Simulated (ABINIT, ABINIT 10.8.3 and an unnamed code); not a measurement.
# KCl (Sylvite): one GW calculation in two programs

Wanted: a cross-check of GW on KCl (Sylvite) between programs and kinds of potentials.

Method: PBE and many-body steps on it, plane waves, in ABINIT 10.8.3 and the unnamed code.

## (1) Set-up

The structure is cubic, space group Fm-3m (No. 225). The conventional cell has a = 6.293 Å, b = 6.293 Å, c = 6.293 Å, α = 90.00°, β = 90.00°, γ = 90.00°. K has 6 Cl at 3.15 Å nearest. Nearest to Cl lie 6 K at 3.15 Å. Farther neighbours and most contacts between anions are not listed.

The cell and positions come from the Crystallography Open Database and are kept as given unless a step says otherwise.

## (2) Empty states on the mesh, 4×4×4 mesh, 201 bands

This step: ABINIT 10.8.3; DFT, PBE, plane waves, norm-conserving pseudopotentials.

The sums over transitions need many empty states on a uniform mesh; this step solves for them.

run.abi reads:

```
acell 3*1.0 Angstrom
rprim 
  -0.000000000000 3.146470000000 3.146470000000
  3.146470000000 0.000000000000 3.146470000000
  3.146470000000 3.146470000000 -0.000000000000
ntypat 2
znucl 19 17
natom 2
typat 1 2
xred 
  0.000000000000 0.000000000000 0.000000000000
  0.500000000000 0.500000000000 0.500000000000
pp_dirpath "pseudos"
pseudos "K.upf, Cl.upf"
ecut 33
ngkpt 4 4 4
nshiftk 1
shiftk 0 0 0
kptopt 1
chksymbreak 0
irdden 1
istwfk *1
nband 201
prtvol 0
optdriver 6
gwr_task "HDIAGO"
paral_kgb 0
occopt 1
indata_prefix "in"
outdata_prefix "out"
tmpdata_prefix "tmp"
```

The run is started by

```sh
OMP_NUM_THREADS=1 mpirun -n 4 abinit run.abi > log
```

The program printed:

```text
.Version 10.8.3 of ABINIT. v10.8.2 released Aug 2026.

 Symmetries : space group Fm -3 m (#225); Bravais cF (face-center cubic)
[... echo of the input left out ...]
== DATASET  1 ==================================================================
-   mpi_nproc: 4, omp_nthreads: 1 (-1 if OMP is not activated)

--- !DatasetInfo
iteration_state: {dtset: 1, }
dimensions: {natom: 2, nkpt: 8, mband: 201, nsppol: 1, nspinor: 1, nspden: 1, mpw: 3839, }
cutoff_energies: {ecut:  33.0, pawecutdg:  -1.0, }
[...]
Direct band gap semiconductor
 Fundamental gap:     5.190 (eV)
   VBM:    -0.231 (eV) at k: [ 0.0000E+00,  0.0000E+00,  0.0000E+00]
   CBM:     4.958 (eV) at k: [ 0.0000E+00,  0.0000E+00,  0.0000E+00]
 Direct gap:         5.190 (eV) at k: [ 0.0000E+00,  0.0000E+00,  0.0000E+00]

== END DATASET(S) ==============================================================
================================================================================

 -outvars: echo values of variables after computation  --------
           etotal      0.0000000000E+00
            nband         201
             nkpt           8
          spgroup         225
 [... the other variables as echoed above ...]

 Calculation completed.
```

Elapsed: 1.8 min, on 4 MPI ranks of Intel Xeon Platinum 8259CL at 2.50GHz (Skylake/Cascade Lake), shared host; peak memory 3.4 GiB; 7 min of CPU time.

Numbers from this step:

| Item | Value |
| --- | --- |
| gap | 5.190 eV |
| k of the valence top | 0, 0, 0 |
| k of the conduction bottom | 0, 0, 0 |
| least direct gap | 5.190 eV |
| k points computed | 8 |
| lowest point of the top converged band, above the valence top | 112.3479 eV |

On this mesh the gap is 5.190 eV.

The density comes from a self-consistent run that is not shown.

## (3) Screening, 4×4×4 mesh, 83 bands, screening to 141.5 eV

The RPA dielectric matrix is built and inverted for each q.

This step: RPA screening on PBE, plane waves, norm-conserving pseudopotentials.

Changes to run.abi since step 2:

```diff
@@ -20,10 +20,11 @@
 chksymbreak 0
-irdden 1
 istwfk *1
-nband 201
-prtvol 0
-optdriver 6
-gwr_task "HDIAGO"
-paral_kgb 0
 occopt 1
+irdwfk 1
+optdriver 3
+nband 83
+ecuteps 5.2
+inclvkb 2
+awtr 1
+symchi 1
 indata_prefix "in"
```

The program printed:

```text
.Version 10.8.3 of ABINIT. v10.8.2 released Aug 2026.

 Symmetries : space group Fm -3 m (#225); Bravais cF (face-center cubic)
[... echo of the input left out ...]
== DATASET  1 ==================================================================
-   mpi_nproc: 4, omp_nthreads: 1 (-1 if OMP is not activated)

--- !DatasetInfo
iteration_state: {dtset: 1, }
dimensions: {natom: 2, nkpt: 8, mband: 83, nsppol: 1, nspinor: 1, nspden: 1, mpw: 3839, }
cutoff_energies: {ecut:  33.0, pawecutdg:  -1.0, }
electrons: {nelect:   1.60000000E+01, charge:   0.00000000E+00, occopt:   1.00000000E+00, tsmear:   1.00000000E-02, }

 SCREENING: Calculation of the susceptibility and dielectric matrices

 Based on a program developped by R.W. Godby, V. Olevano, G. Onida, and L. Reining.
 Incorporated in ABINIT by V. Olevano, G.-M. Rignanese, and M. Torrent.
.Using double precision arithmetic ; gwpc =  8

[... cell and pseudopotentials left out ...]
--------------------------------------------------------------------------------

 ==== K-mesh for the wavefunctions ====
 Number of points in the irreducible wedge :     8
[... list of points left out ...]
 Together with 48 symmetry operations and time-reversal symmetry
 yields    64 points in the full Brillouin Zone.

 ==== Q-mesh for the screening function ====
 Number of points in the irreducible wedge :     8
[... list of points left out ...]
 Together with 48 symmetry operations and time-reversal symmetry
 yields    64 points in the full Brillouin Zone.

 setmesh: FFT mesh size selected  =    32x   32x   32
          total number of points  =        32768

 vcoul_init : cutoff-mode = AUXILIARY_FUNCTION
 q-points for optical limit:   1
     1)      0.000010    0.000020    0.000030

- screening: taking advantage of time-reversal symmetry
- Maximum band index for partially occupied states nbvw = 8
- Remaining bands to be divided among processors   nbcw = 75
- Number of bands treated by each node ~18

 Number of electrons calculated from density =   16.0000; Expected =   16.0000
 average of density, n =  0.038056
 r_s =    1.8443
 omega_plasma =   18.8177 [eV]

 calculating chi0 at frequencies [eV] :
  1    0.000000E+00    0.000000E+00
  2    0.000000E+00    1.881772E+01

--------------------------------------------------------------------------------
  q-point number  1        q = ( 0.000000, 0.000000, 0.000000) [r.l.u.]
--------------------------------------------------------------------------------
[... chi0 elements left out ...]
 For q-point:  0.000010 0.000020 0.000030
  dielectric constant =   2.1768
  dielectric constant without local fields =   2.5833

  Average fulfillment of the sum rule on Im[epsilon] for q-point    1 :     65.00  [%]
[... wings left out ...]
  q-point number  2        q = ( 0.250000, 0.000000, 0.000000) [r.l.u.]
--------------------------------------------------------------------------------
[... chi0 elements left out ...]
  Average fulfillment of the sum rule on Im[epsilon] for q-point    2 :     74.68  [%]

 [... 6 further q-points ...]
```

Run time: 31 s. Hardware: 4 MPI ranks; peak memory 0.89 GiB; 2.1 min of CPU time.

This step gave:

* ε∞ with local fields, on this mesh, along the program's q direction: 2.177
* the same without local fields: 2.583
* plasma frequency: 18.82 eV
* plane waves in the screening matrix: 259

Local fields lower ε∞ by 16 %.

## (4) ABINIT, norm-conserving, Godby-Needs plasmon pole

The self-energy is evaluated for the states that the input lists, and the levels follow from it, in one-shot runs by the linearised quasiparticle equation.

This step: G0W0 on PBE, plane waves, norm-conserving pseudopotentials.

Changes to run.abi since step 3:

```diff
@@ -23,8 +23,15 @@
 irdwfk 1
-optdriver 3
+optdriver 4
 nband 83
+gwcalctyp 0
+ecutsigx 33
+symsigma 1
+nkptgw 1
+kptgw 
+  0.0000000000 0.0000000000 0.0000000000
+bdgw 
+  6 12
 ecuteps 5.2
-inclvkb 2
-awtr 1
-symchi 1
+irdscr 1
+ppmodel 1
 indata_prefix "in"
```

The program printed:

```text
.Version 10.8.3 of ABINIT. v10.8.2 released Aug 2026.

 Symmetries : space group Fm -3 m (#225); Bravais cF (face-center cubic)
[... echo of the input left out ...]
== DATASET  1 ==================================================================
-   mpi_nproc: 4, omp_nthreads: 1 (-1 if OMP is not activated)

--- !DatasetInfo
iteration_state: {dtset: 1, }
dimensions: {natom: 2, nkpt: 8, mband: 83, nsppol: 1, nspinor: 1, nspden: 1, mpw: 3839, }
cutoff_energies: {ecut:  33.0, pawecutdg:  -1.0, }
electrons: {nelect:   1.60000000E+01, charge:   0.00000000E+00, occopt:   1.00000000E+00, tsmear:   1.00000000E-02, }

 SIGMA: Calculation of the GW corrections

 Based on a program developped by R.W. Godby, V. Olevano, G. Onida, and L. Reining.
 Incorporated in ABINIT by V. Olevano, G.-M. Rignanese, and M. Torrent.
.Using double precision arithmetic ; gwpc =  8

[... cell and pseudopotentials left out ...]
--------------------------------------------------------------------------------

 ==== K-mesh for the wavefunctions ====
 Number of points in the irreducible wedge :     8
[... list of points left out ...]
 Together with 48 symmetry operations and time-reversal symmetry
 yields    64 points in the full Brillouin Zone.

 ==== Q-mesh for screening function ====
 Number of points in the irreducible wedge :     8
[... list of points left out ...]
 Together with 48 symmetry operations and time-reversal symmetry
 yields    64 points in the full Brillouin Zone.

 vcoul_init : cutoff-mode = AUXILIARY_FUNCTION
 q-points for optical limit:   1
     1)      0.000010    0.000020    0.000030
 setmesh: FFT mesh size selected  =    45x   45x   45
          total number of points  =        91125

 Number of electrons calculated from density =   16.0000; Expected =   16.0000
 average of density, n =  0.038056
 r_s =    1.8443
 omega_plasma =   18.8177 [eV]

 === KS Band Gaps ===
  >>>> For spin  1
   Minimum direct gap =   5.1895 [eV], located at k-point      :   0.0000  0.0000  0.0000
   Fundamental gap    =   5.1895 [eV], Top of valence bands at :   0.0000  0.0000  0.0000
                                       Bottom of conduction at :   0.0000  0.0000  0.0000
 SIGMA fundamental parameters:
 PLASMON POLE MODEL  1
 number of plane-waves for SigmaX                 3839
 number of plane-waves for SigmaC and W            259
 number of plane-waves for wavefunctions          3839
 number of bands                                    83
 number of independent spin polarizations            1
 number of spinorial components                      1
 number of k-points in IBZ                           8
 number of q-points in IBZ                           8
 number of symmetry operations                      48
 number of k-points in BZ                           64
 number of q-points in BZ                           64
 number of frequencies for dSigma/dE                 9
 frequency step for dSigma/dE [eV]                0.25
 number of omega for Sigma on real axis              0
 max omega for Sigma on real axis  [eV]           0.00
 zcut for avoiding poles [eV]                     0.10

 EPSILON^-1 parameters (SCR file):
 dimension of the eps^-1 matrix on file            259
 dimension of the eps^-1 matrix used               259
 number of plane-waves for wavefunctions          3839
 number of bands                                    83
 number of q-points in IBZ                           8
 number of frequencies                               2
 number of real frequencies                          1
 number of imag frequencies                          1

 matrix elements of self-energy operator (all in [eV])

 Perturbative Calculation

--- !SelfEnergy_ee
iteration_state: {dtset: 1, }
kpoint     : [   0.000,    0.000,    0.000, ]
spin       : 1
KS_gap     :    5.190
QP_gap     :    7.964
Delta_QP_KS:    2.775
data: !SigmaeeData |
     Band     E0 <VxcDFT>   SigX SigC(E0)      Z dSigC/dE  Sig(E)    E-E0       E
        6  -0.231 -14.148 -18.664   2.083   0.811  -0.233 -16.122  -1.974  -2.206
        7  -0.231 -14.148 -18.664   2.083   0.811  -0.233 -16.122  -1.974  -2.206
        8  -0.231 -14.148 -18.664   2.083   0.811  -0.233 -16.122  -1.974  -2.206
        9   4.958  -6.955  -3.245  -2.793   0.874  -0.144  -6.154   0.801   5.759
       10   8.135  -8.956  -4.051  -2.823   0.870  -0.149  -7.144   1.812   9.947
       11   8.135  -8.956  -4.051  -2.823   0.870  -0.149  -7.144   1.812   9.947
       12   8.135  -8.956  -4.051  -2.823   0.870  -0.149  -7.144   1.812   9.947

== END DATASET(S) ==============================================================
================================================================================

 -outvars: echo values of variables after computation  --------
           etotal      0.0000000000E+00
            nband          83
             nkpt           8
          spgroup         225
 [... the other variables as echoed above ...]

 Calculation completed.
```

Elapsed: 9.3 s, on 4 MPI ranks; peak memory 0.94 GiB; 36 s of CPU time.

Numbers from this step:

```
G0W0 gap on the points computed              : 7.965 eV
starting gap on the mesh                     : 5.190 eV
k of the valence top                         : 0, 0, 0
k of the conduction bottom                   : 0, 0, 0
Z at the valence top                         : 0.811
Z at the conduction bottom                   : 0.874
least direct G0W0 gap on the computed points : 7.965 eV
```

The gap on the mesh goes from 5.19 eV to 7.96 eV, a correction of +2.78 eV.

## (5) Screening, 4×4×4 mesh, 83 bands, screening to 141.5 eV

This step: RPA screening on PBE, plane waves, norm-conserving pseudopotentials.

Changes to run.abi since step 4:

```diff
@@ -23,15 +23,14 @@
 irdwfk 1
-optdriver 4
+optdriver 3
 nband 83
-gwcalctyp 0
-ecutsigx 33
-symsigma 1
-nkptgw 1
-kptgw 
-  0.0000000000 0.0000000000 0.0000000000
-bdgw 
-  6 12
 ecuteps 5.2
-irdscr 1
-ppmodel 1
+inclvkb 2
+awtr 1
+symchi 1
+gwcalctyp 2
+nfreqre 16
+freqremax 40 eV
+nfreqim 8
+spmeth 1
+nomegasf 120
 indata_prefix "in"
```

The program printed:

```text
.Version 10.8.3 of ABINIT. v10.8.2 released Aug 2026.

 Symmetries : space group Fm -3 m (#225); Bravais cF (face-center cubic)
[... echo of the input left out ...]
== DATASET  1 ==================================================================
-   mpi_nproc: 4, omp_nthreads: 1 (-1 if OMP is not activated)

--- !DatasetInfo
iteration_state: {dtset: 1, }
dimensions: {natom: 2, nkpt: 8, mband: 83, nsppol: 1, nspinor: 1, nspden: 1, mpw: 3839, }
cutoff_energies: {ecut:  33.0, pawecutdg:  -1.0, }
electrons: {nelect:   1.60000000E+01, charge:   0.00000000E+00, occopt:   1.00000000E+00, tsmear:   1.00000000E-02, }

 SCREENING: Calculation of the susceptibility and dielectric matrices

 Based on a program developped by R.W. Godby, V. Olevano, G. Onida, and L. Reining.
 Incorporated in ABINIT by V. Olevano, G.-M. Rignanese, and M. Torrent.
.Using double precision arithmetic ; gwpc =  8

[... cell and pseudopotentials left out ...]
--------------------------------------------------------------------------------

 ==== K-mesh for the wavefunctions ====
 Number of points in the irreducible wedge :     8
[... list of points left out ...]
 Together with 48 symmetry operations and time-reversal symmetry
 yields    64 points in the full Brillouin Zone.

 ==== Q-mesh for the screening function ====
 Number of points in the irreducible wedge :     8
[... list of points left out ...]
 Together with 48 symmetry operations and time-reversal symmetry
 yields    64 points in the full Brillouin Zone.

 setmesh: FFT mesh size selected  =    32x   32x   32
          total number of points  =        32768

 vcoul_init : cutoff-mode = AUXILIARY_FUNCTION
 q-points for optical limit:   1
     1)      0.000010    0.000020    0.000030

- screening: taking advantage of time-reversal symmetry
- Maximum band index for partially occupied states nbvw = 8
- Remaining bands to be divided among processors   nbcw = 75
- Number of bands treated by each node ~18

 Number of electrons calculated from density =   16.0000; Expected =   16.0000
 average of density, n =  0.038056
 r_s =    1.8443
 omega_plasma =   18.8177 [eV]

 calculating chi0 at frequencies [eV] :
  1    0.000000E+00    0.000000E+00
  2    2.666667E+00    0.000000E+00
  3    5.333333E+00    0.000000E+00
[...]
23    0.000000E+00    4.792545E+01
 24    0.000000E+00    6.747955E+01

--------------------------------------------------------------------------------
  q-point number  1        q = ( 0.000000, 0.000000, 0.000000) [r.l.u.]
--------------------------------------------------------------------------------
[... chi0 elements left out ...]
  [... further frequencies ...]

 No. of calculated frequencies >  15, stop printing
 For q-point:  0.000010 0.000020 0.000030
  dielectric constant =   2.1825
  dielectric constant without local fields =   2.5900

  Average fulfillment of the sum rule on Im[epsilon] for q-point    1 :     65.00  [%]
[... wings left out ...]
  q-point number  2        q = ( 0.250000, 0.000000, 0.000000) [r.l.u.]
--------------------------------------------------------------------------------
[... chi0 elements left out ...]
  [... further frequencies ...]

 No. of calculated frequencies >  15, stop printing
  Average fulfillment of the sum rule on Im[epsilon] for q-point    2 :     74.68  [%]

 [... 6 further q-points ...]
```

Elapsed: 57 s, on 4 MPI ranks; peak memory 1.2 GiB.

Numbers from this step:

```yaml
eps_infinity_with_local_fields_on_this_mesh_along_the_program_s_q_direction: 2.183
the_same_without_local_fields: 2.59
plasma_frequency: 18.82 eV
plane_waves_in_the_screening_matrix: 259
```

(Continued in part 2 of 2.)

[Paths, hosts, dates, memory and timing lines, banners, echoed tables and standing remarks are left out of the program output.]

[Logs are printed without paths, hosts, clocks, repeated set-up lines and the standing remarks that a program may print on its own settings, such as how far it seeks lower states.]

[Runs of the session that timed out or met a known fault of the program may be left out.]

[Hosts, paths, dates, database ids (printed as entryN), source tags and the programs' standing remarks are cut or masked in the printed files.]

[G0W0 gaps are taken among the corrected bands and points alone; a level outside them can change the order at an edge.]

[Where the unnamed code stands beside ABINIT at settings called matched, ABINIT's density can come from a denser mesh and the files from another edition; pairs whose starting gaps differed by over 0.03 eV were left out, so agreement reads better than it is.]
